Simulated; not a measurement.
```
! title: Angle-resolved view of the (100) face of fcc Pd (8-atom slab)
! method: DFT, PBEsol, plane-wave PAW, default files, scalar-relativistic
! program: unnamed code
! settings of one run: cutoff 420 eV, 18×18×1 k-mesh, Fermi-Dirac occupations, smearing width 0.05 eV, photon energies (21.2, 100, 1486.7, 2150, 8047.8) eV, gaussian fwhm 0.45 eV, lorentzian fwhm at zero 0.2 eV, sample temperature 300 K, light unpolarised, analyser angle 54.7 deg from the beam (unpolarised) or the polarisation (linear), emission gaussian fwhm 0.8 eV, emission angle 75 deg from the normal, DOS method Gaussian, spectral half width 0.05 eV, supercell matrix ([1, 0, 0], [0, 1, 0], [0, 0, 1]), paw
! cost: 2 runs, 76 s in all on 4 threads of Intel Xeon Platinum 8488C (Sapphire Rapids), shared host (the runs of this entry)
! notes: The program’s warnings: gradients without spin orbit and xc potential rough in thin density. Spin–orbit coupling is left out, which matters for the heavy atoms here.
! work function: 5.22 eV
! Pd 4d centre of the filled part above −10 eV, from the plotted curve, middle: -2.62 eV
! Pd 4d centre of the filled part above −10 eV, from the plotted curve, layer 1: -2.06 eV
! Pd 4d centre of the filled part above −10 eV, from the plotted curve, layer 3: -2.67 eV
CELL_PARAMETERS angstrom
2.75277 0.00000 0.00000
-2.75277 2.75277 0.00000
0.00000 0.00000 26.62550
ATOMIC_POSITIONS crystal
Pd 0.00000 0.00000 0.75209
Pd 0.00000 0.50000 0.68093
Pd 0.00000 0.00000 0.60886
Pd 0.00000 0.50000 0.53655
Pd 0.00000 0.00000 0.46345
Pd 0.00000 0.50000 0.39114
Pd 0.00000 0.00000 0.31907
Pd 0.00000 0.50000 0.24791
```

[Logs are printed without paths, hosts, clocks, repeated set-up lines and the standing remarks that a program may print on its own settings, such as how far it seeks lower states.]

[Hosts, paths, dates, database ids (printed as entryN), source tags and the programs' standing remarks are cut or masked in the printed files.]

[Maps of the electrostatic potential energy from the program leave out the sawtooth potential of an applied field or a dipole correction, so their vacuum need not be flat; work functions include it.]
